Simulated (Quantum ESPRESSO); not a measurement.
# Monolayer T-CdBr2, strain +3 %: surface electronic structure

How far below the vacuum do the levels of monolayer T-CdBr2, strain +3 % lie, and where along the normal do they sit? Spin–orbit coupling is left out of the bands unless a step names it.

Main program and level: Quantum ESPRESSO 7.5; DFT, PBEsol, plane waves, ultrasoft GBRV pseudopotentials, scalar-relativistic.

Report form: the programs' logs are mostly left out.

## Step 1: Set-up

The cell holds 3 atoms: 2 Br and 1 Cd. Its edges and angles: a = 4.069 Å, b = 4.069 Å, c = 18.112 Å, α = 90.0°, β = 90.0°, γ = 120.0°. It derives from CdBr2. How the cell was made: sheets cut from a layered crystal; 1 sheet; biaxial strain (%): 3. Regions: L1, 1 atom (1 Br); L2, 1 atom (1 Cd); L3, 1 atom (1 Br). Vacuum lies along c.

## Step 2: Relaxing the atoms

The cut or typed positions aren't at rest, and spectra shift with geometry, so the relaxation comes first. A dispersion term is on.

The input, relax.in:

```
&control
  calculation = 'relax'
  prefix = 'pes'
  outdir = './tmp'
  pseudo_dir = './pp'
  tprnfor = .true.
  nstep = 45
  forc_conv_thr = 0.00117
/
&system
  ibrav = 0
  nat = 3
  ntyp = 2
  ecutwfc = 40.0
  ecutrho = 200.0
  occupations = 'smearing'
  nbnd = 21
  smearing = 'fd'
  degauss = 0.00147
  vdw_corr = 'dft-d3'
  dftd3_version = 4
/
&electrons
  conv_thr = 1.8e-08
  mixing_beta = 0.3
  electron_maxstep = 120
  mixing_mode = 'local-TF'
/
&ions
/
ATOMIC_SPECIES
Br 79.9040 br_pbesol_v1.4.uspp.F.UPF
Cd 112.4140 cd_pbesol_v1.uspp.F.UPF
CELL_PARAMETERS angstrom
 4.068500000 0.000000000 0.000000000
 -2.034250000 3.523424355 0.000000000
 0.000000000 0.000000000 18.111666667
ATOMIC_POSITIONS crystal
Br 0.333333333 0.666666667 0.585902273
Cd 0.666666667 0.333333333 0.500000000
Br 0.000000000 0.000000000 0.414097727
K_POINTS automatic
6 6 1 0 0 0
```

Command:

```
> OMP_NUM_THREADS=1 mpirun -n 4 pw.x -nk 4 -in relax.in > relax.out
```

The job ended after 1.8 min (4 MPI ranks of Arm Neoverse V1, shared host).

Relaxation path:

```csv
step,energy less that of the first step (eV),largest force (eV/Å)
1,0.0000,0.2757
2,-0.0029,0.2426
3,-0.0058,0.2116
4,-0.0093,0.1641
5,-0.0129,0.0911
6,-0.0144,0.0016
7,-0.0144,0.0000
```

The atoms that moved most (Å):

```csv
atom,dx,dy,dz,length
Br1,0.000,0.000,-0.053,0.053
Br3,0.000,0.000,0.053,0.053
```

Final coordinates:

```
CELL_PARAMETERS angstrom
4.06850 0.00000 0.00000
-2.03425 3.52342 0.00000
0.00000 0.00000 18.11167
ATOMIC_POSITIONS crystal
Br 0.33333 0.66667 0.58300
Cd 0.66667 0.33333 0.50000
Br 0.00000 0.00000 0.41700
```

Numbers from this step:

| Item | Value |
| --- | --- |
| free energy | -2663.0035 eV |
| Fermi energy | -2.531 eV |
| gap on the k-mesh | 3.250 eV |

The relaxation ends 4.8 meV an atom lower, with a largest force of 1.6e-5 eV/Å.

## Step 3: Self-consistent run

The self-consistent run comes first.

The input, scf.in:

```
&control
  calculation = 'scf'
  prefix = 'pes'
  outdir = './tmp'
  pseudo_dir = './pp'
  tprnfor = .true.
/
&system
  ibrav = 0
  nat = 3
  ntyp = 2
  ecutwfc = 40.0
  ecutrho = 200.0
  occupations = 'smearing'
  nbnd = 21
  smearing = 'fd'
  degauss = 0.00147
/
&electrons
  conv_thr = 1.8e-08
  mixing_beta = 0.3
  electron_maxstep = 120
  mixing_mode = 'local-TF'
/
ATOMIC_SPECIES
Br 79.9040 br_pbesol_v1.4.uspp.F.UPF
Cd 112.4140 cd_pbesol_v1.uspp.F.UPF
CELL_PARAMETERS angstrom
 4.068500120 0.000000000 0.000000000
 -2.034250060 3.523422820 0.000000000
 0.000000000 0.000000000 18.111668750
ATOMIC_POSITIONS crystal
Br 0.333333330 0.666666670 0.583001270
Cd 0.666666670 0.333333330 0.500000000
Br 0.000000000 0.000000000 0.416998730
K_POINTS automatic
6 6 1 0 0 0
```

Command:

```
> OMP_NUM_THREADS=1 mpirun -n 4 pw.x -nk 4 -in scf.in > scf.out
```

The job ended after 25 s (4 MPI ranks).

This step gave:

```
free energy : -2662.5450 eV
```

## Step 4: Planar potential and vacuum level

pp.x writes the bare plus Hartree potential and average.x takes its planar mean, whose flat part in the vacuum is the vacuum level.

The input, pp.in:

```
&inputpp
  prefix = 'pes'
  outdir = './tmp'
  filplot = 'v.dat'
  plot_num = 11
/
```

The input, average.in:

```
1
v.dat
1.0
400
3
3.779
```

Command:

```
> OMP_NUM_THREADS=1 pp.x -in pp.in > pp.out
> OMP_NUM_THREADS=1 average.x < average.in > average.out
```

Wall time 2.2 s (1 MPI rank).

Numbers from this step:

- ionisation potential, upper face: 7.319 eV
- upper vacuum level less the lowest empty level (Kohn–Sham affinity): 4.069 eV
- ionisation potential, lower face: 7.319 eV

From the valence-band maximum. The planar mean, electrostatic potential by z:

```csv
z (Å),"planar mean, electrostatic potential (eV)"
0.0,7.32
0.5,7.32
1.0,7.32
1.5,7.32
2.0,7.32
2.5,7.32
3.0,7.32
3.5,7.32
4.0,7.32
4.5,7.32
5.0,7.31
5.5,7.26
6.0,7.03
6.5,5.91
7.0,2.09
7.5,8.63
8.0,0.648
8.5,-1.82
9.0,-3.91
9.5,-2.37
10.0,-0.930
10.5,8.39
11.0,2.83
11.5,5.31
12.0,6.91
12.5,7.24
13.0,7.30
13.5,7.32
14.0,7.32
14.5,7.32
15.0,7.32
15.5,7.32
16.0,7.32
16.5,7.32
17.0,7.32
17.5,7.32
18.0,7.32
```

## Step 5: Bands by layer

The bands are solved at chosen points on the fixed potential, and their plane-wave coefficients give each state's share by layer.

The input, bands.in:

```
&control
  calculation = 'bands'
  prefix = 'pes'
  outdir = './tmp'
  pseudo_dir = './pp'
  verbosity = 'high'
/
&system
  ibrav = 0
  nat = 3
  ntyp = 2
  ecutwfc = 40.0
  ecutrho = 200.0
  occupations = 'smearing'
  nbnd = 21
  smearing = 'fd'
  degauss = 0.00147
/
&electrons
  conv_thr = 1.8e-08
  mixing_beta = 0.3
  electron_maxstep = 120
  mixing_mode = 'local-TF'
  diago_full_acc = .true.
/
ATOMIC_SPECIES
Br 79.9040 br_pbesol_v1.4.uspp.F.UPF
Cd 112.4140 cd_pbesol_v1.uspp.F.UPF
CELL_PARAMETERS angstrom
 4.068500120 0.000000000 0.000000000
 -2.034250060 3.523422820 0.000000000
 0.000000000 0.000000000 18.111668750
ATOMIC_POSITIONS crystal
Br 0.333333330 0.666666670 0.583001270
Cd 0.666666670 0.333333330 0.500000000
Br 0.000000000 0.000000000 0.416998730
K_POINTS crystal
48
 0.33333333 0.33333333 0.00000000 1
 0.31666667 0.31666667 0.00000000 1
 0.30000000 0.30000000 0.00000000 1
 0.28333333 0.28333333 0.00000000 1
 0.26666667 0.26666667 0.00000000 1
 0.25000000 0.25000000 0.00000000 1
 ! [... 40 more points ...]
 0.36666667 0.26666667 0.00000000 1
 0.35000000 0.30000000 0.00000000 1
```

Command:

```
> OMP_NUM_THREADS=1 mpirun -n 4 pw.x -nk 4 -in bands.in > bands.out
```

Wall time 82 s (4 MPI ranks).

A(k,E), total over k along the path and E. Zero: valence-band maximum.

Values in eV⁻¹, 12 rows by 16 columns, each cell a mean:
```
0.58 0.66 0.72 0.78 0.82 0.46 0.21 0.29 0.71 0.84 0.83 0.80 0.75 0.81 0.76 0.59
0.06 0.07 0.08 0.09 0.17 0.59 0.84 0.77 0.31 0.12 0.13 0.19 0.24 0.16 0.09 0.06
0.05 0.05 0.06 0.06 0.08 0.11 0.14 0.12 0.09 0.07 0.07 0.07 0.07 0.07 0.06 0.05
0.08 0.09 0.10 0.10 0.12 0.15 0.17 0.16 0.13 0.12 0.11 0.11 0.11 0.10 0.09 0.08
0.45 0.51 0.55 0.55 0.67 0.98 1.31 1.15 0.86 0.78 0.78 0.80 0.81 0.68 0.52 0.45
1.58 1.58 1.87 2.33 2.72 3.41 3.30 3.40 3.11 2.41 1.72 1.49 1.45 1.52 1.57 1.59
1.25 1.42 1.57 1.78 1.56 0.61 0.39 0.45 1.01 1.59 1.71 1.71 1.71 1.71 1.51 1.25
1.79 1.58 1.16 0.60 0.44 0.50 0.53 0.52 0.46 0.52 0.95 1.02 0.97 1.06 1.44 1.78
0.97 0.96 0.94 0.88 0.75 0.62 0.57 0.59 0.68 0.83 0.93 1.00 1.06 1.03 0.98 0.97
0.25 0.23 0.20 0.16 0.13 0.10 0.10 0.10 0.12 0.14 0.18 0.24 0.27 0.27 0.26 0.25
0.23 0.23 0.22 0.21 0.18 0.14 0.14 0.14 0.16 0.20 0.22 0.23 0.24 0.24 0.24 0.24
2.41 2.34 2.19 1.98 1.73 1.42 1.36 1.37 1.55 1.87 2.10 2.28 2.35 2.36 2.38 2.41
```
Columns: k along the path (Å⁻¹) from 0 to 2.44; rows upwards: E (eV) from -6.43 to 4.51.

A(k,E), top over k along the path and E. Zero: valence-band maximum.

Ten even steps from '_' (0.01 eV⁻¹) to '@' (1.32 eV⁻¹), each cell a mean:
```
..................________________........________..........
________________......______......______............________
____________________..........______________________________
____________________________________________________________
____________________________________________________________
____________________________________________________________
____________________________________________________________
____________________________________________________________
..................::::--==----::::::::::::::::::............
++++======++****##%%%%@@@@@@%%##**++++++++++++++++++++++++++
..::::::--======++##%%##**####%%##**==--::::..........::....
....::----::--==++--..........::======++++++++======--::....
====------====::..______________..::--::....::::::----======
++++====--::..______________________..::::::........::--==++
........____..............................::::::::::::......
......::::::........____________......::::::................
......______________________________________................
____________________________________________________________
____________________________________________________________
____________________________________________________________
____________________________________________________________
____________________________________________________________
```
Columns: k along the path (Å⁻¹) from 0 to 2.44; rows upwards: E (eV) from -6.43 to 4.51.

A(k,E), middle over k along the path and E. Zero: valence-band maximum.

Ten even steps from '0' (0.01 eV⁻¹) to '9' (2.50 eV⁻¹), each cell a mean:
```
011111110000000000000000001110
000000000000000000000111100000
000000000000000000000000000000
000000000000000000000000000000
000000000000000000000000000000
000000000000000000000000000000
000000000000000000000000000000
000000000000000000000000000000
000000000000000000000000000000
000000000000000000000000000000
000000000000000000000000000000
000000000000000000000000000000
000011000000000000000000000000
111000000000000000000000000011
000000000000100000000000000000
000001000000000000010000000000
000000000000000000000000000000
000000000000000000000000000000
000000000000000000000000000000
000000000000000000000000000000
111111111000000011111111111111
999988776655555667788999999999
```
Columns: k along the path (Å⁻¹) from 0 to 2.44; rows upwards: E (eV) from -6.43 to 4.51.

Peaks of A(k,E) at the labelled points: for each region the eleven nearest the zero at most, each over 6 % of that point's highest, and the highest may be left out; weight and spread sum the levels within three half widths or 0.3 eV, so near peaks share levels. Peaks of the spectral function, the first 40 of 42 rows:

```csv
point,weight on,E (eV),A (1/eV),weight near the peak,rms spread of levels (eV)
K,total,-3.39,1.736,1,0
K,total,-2.11,3.587,3,0.192
K,total,-1.75,2.353,3,0.192
K,total,-0.27,3.266,2,0
K,total,4.53,1.604,1,0
K,top,-3.39,0.393,0.226,0
K,top,-2.11,1.007,0.901,0.199
K,top,-1.73,0.76,0.901,0.199
K,top,-0.27,1.015,0.624,0
K,top,4.53,0.372,0.232,0
K,middle,-3.39,0.355,0.201,0
K,middle,-2.11,0.546,0.347,0.101
K,middle,-0.27,0.305,0.183,0
K,middle,4.53,0.441,0.276,0
Γ,total,-2.83,1.658,1,0
Γ,total,-0.45,5.154,5,0.229
Γ,total,-0.03,3.987,5,0.229
Γ,total,3.25,1.647,1,0
Γ,top,-2.83,0.391,0.235,0
Γ,top,-0.45,1.682,1.671,0.229
Γ,top,-0.03,1.378,1.671,0.229
Γ,top,3.25,0.355,0.213,0
Γ,middle,-2.83,0.384,0.234,0
Γ,middle,-0.49,0.312,0.291,0.235
Γ,middle,-0.03,0.224,0.291,0.235
Γ,middle,3.25,0.316,0.196,0
M,total,-3.45,1.754,1,0
M,total,-2.63,1.795,1,0
M,total,-1.29,2.684,2,0.101
M,total,-0.11,3.088,2,0.053
M,total,3.85,1.621,1,0
M,top,-3.45,0.411,0.234,0
M,top,-2.63,0.515,0.292,0
M,top,-1.29,0.802,0.6,0.101
M,top,-0.09,0.996,0.648,0.053
M,top,3.85,0.362,0.223,0
M,middle,-6.41,3.613,3.183,0.144
M,middle,-3.45,0.361,0.203,0
M,middle,-2.63,0.242,0.126,0
M,middle,-1.25,0.306,0.219,0.1
```

States with weight above 0.08 nearest the zero at K of the zone, within the window kept, -6.7 to 4.5 eV (levels that the program groups as degenerate share a row):

```csv
E (eV),"weight, total","weight, top","weight, middle"
-6.56,2.00,0.07,1.02
-6.45,2.00,0.04,1.69
-6.42,1.00,0.03,0.46
-3.40,1.00,0.23,0.20
-2.11,2.00,0.55,0.33
-1.70,1.00,0.35,0.02
-0.27,2.00,0.62,0.18
4.53,1.00,0.23,0.28
```

States with weight above 0.08 nearest the zero at Γ of the zone, within the window kept, -6.7 to 4.5 eV (levels that the program groups as degenerate share a row):

```csv
E (eV),"weight, total","weight, top","weight, middle"
-6.61,1.00,0.04,0.51
-6.46,2.00,0.02,1.32
-2.82,1.00,0.23,0.23
-0.52,1.00,0.28,0.10
-0.45,2.00,0.69,0.08
-0.01,2.00,0.70,0.11
3.25,1.00,0.21,0.20
```

States with weight above 0.08 nearest the zero at M of the zone, within the window kept, -6.7 to 4.5 eV (levels that the program groups as degenerate share a row):

```csv
E (eV),"weight, total","weight, top","weight, middle"
-6.46,1.00,0.05,0.45
-6.37,1.00,0.00,0.83
-6.33,1.00,0.04,0.61
-3.45,1.00,0.23,0.20
-2.62,1.00,0.29,0.13
-1.40,1.00,0.30,0.09
-1.20,1.00,0.30,0.13
-0.16,1.00,0.28,0.12
-0.05,1.00,0.37,0.03
3.85,1.00,0.22,0.27
```

## Step 6: Results

* ionisation potential: 7.32 eV
* electron affinity (Kohn–Sham): 4.07 eV

What this shows: The valence top of monolayer T-CdBr2, strain +3 % lies 7.32 eV below the vacuum and the lowest empty level 4.07 eV. The gap on the path is nearly direct (the least direct gap, at Γ, is within 0.03 eV). The strain counts from the parent's lattice, not from this functional's own. Spin–orbit coupling is left out, which matters for the heavy atoms here. The affinity uses the Kohn–Sham gap, which is too small, so the true affinity is lower and the true ionisation potential usually higher.

[Logs are printed without paths, hosts, clocks, repeated set-up lines and the standing remarks that a program may print on its own settings, such as how far it seeks lower states.]

[Hosts, paths, dates, database ids (printed as entryN), source tags and the programs' standing remarks are cut or masked in the printed files.]

[Maps of the electrostatic potential energy from the unnamed code leave out the sawtooth potential of an applied field or a dipole correction, so their vacuum need not be flat; work functions include it.]
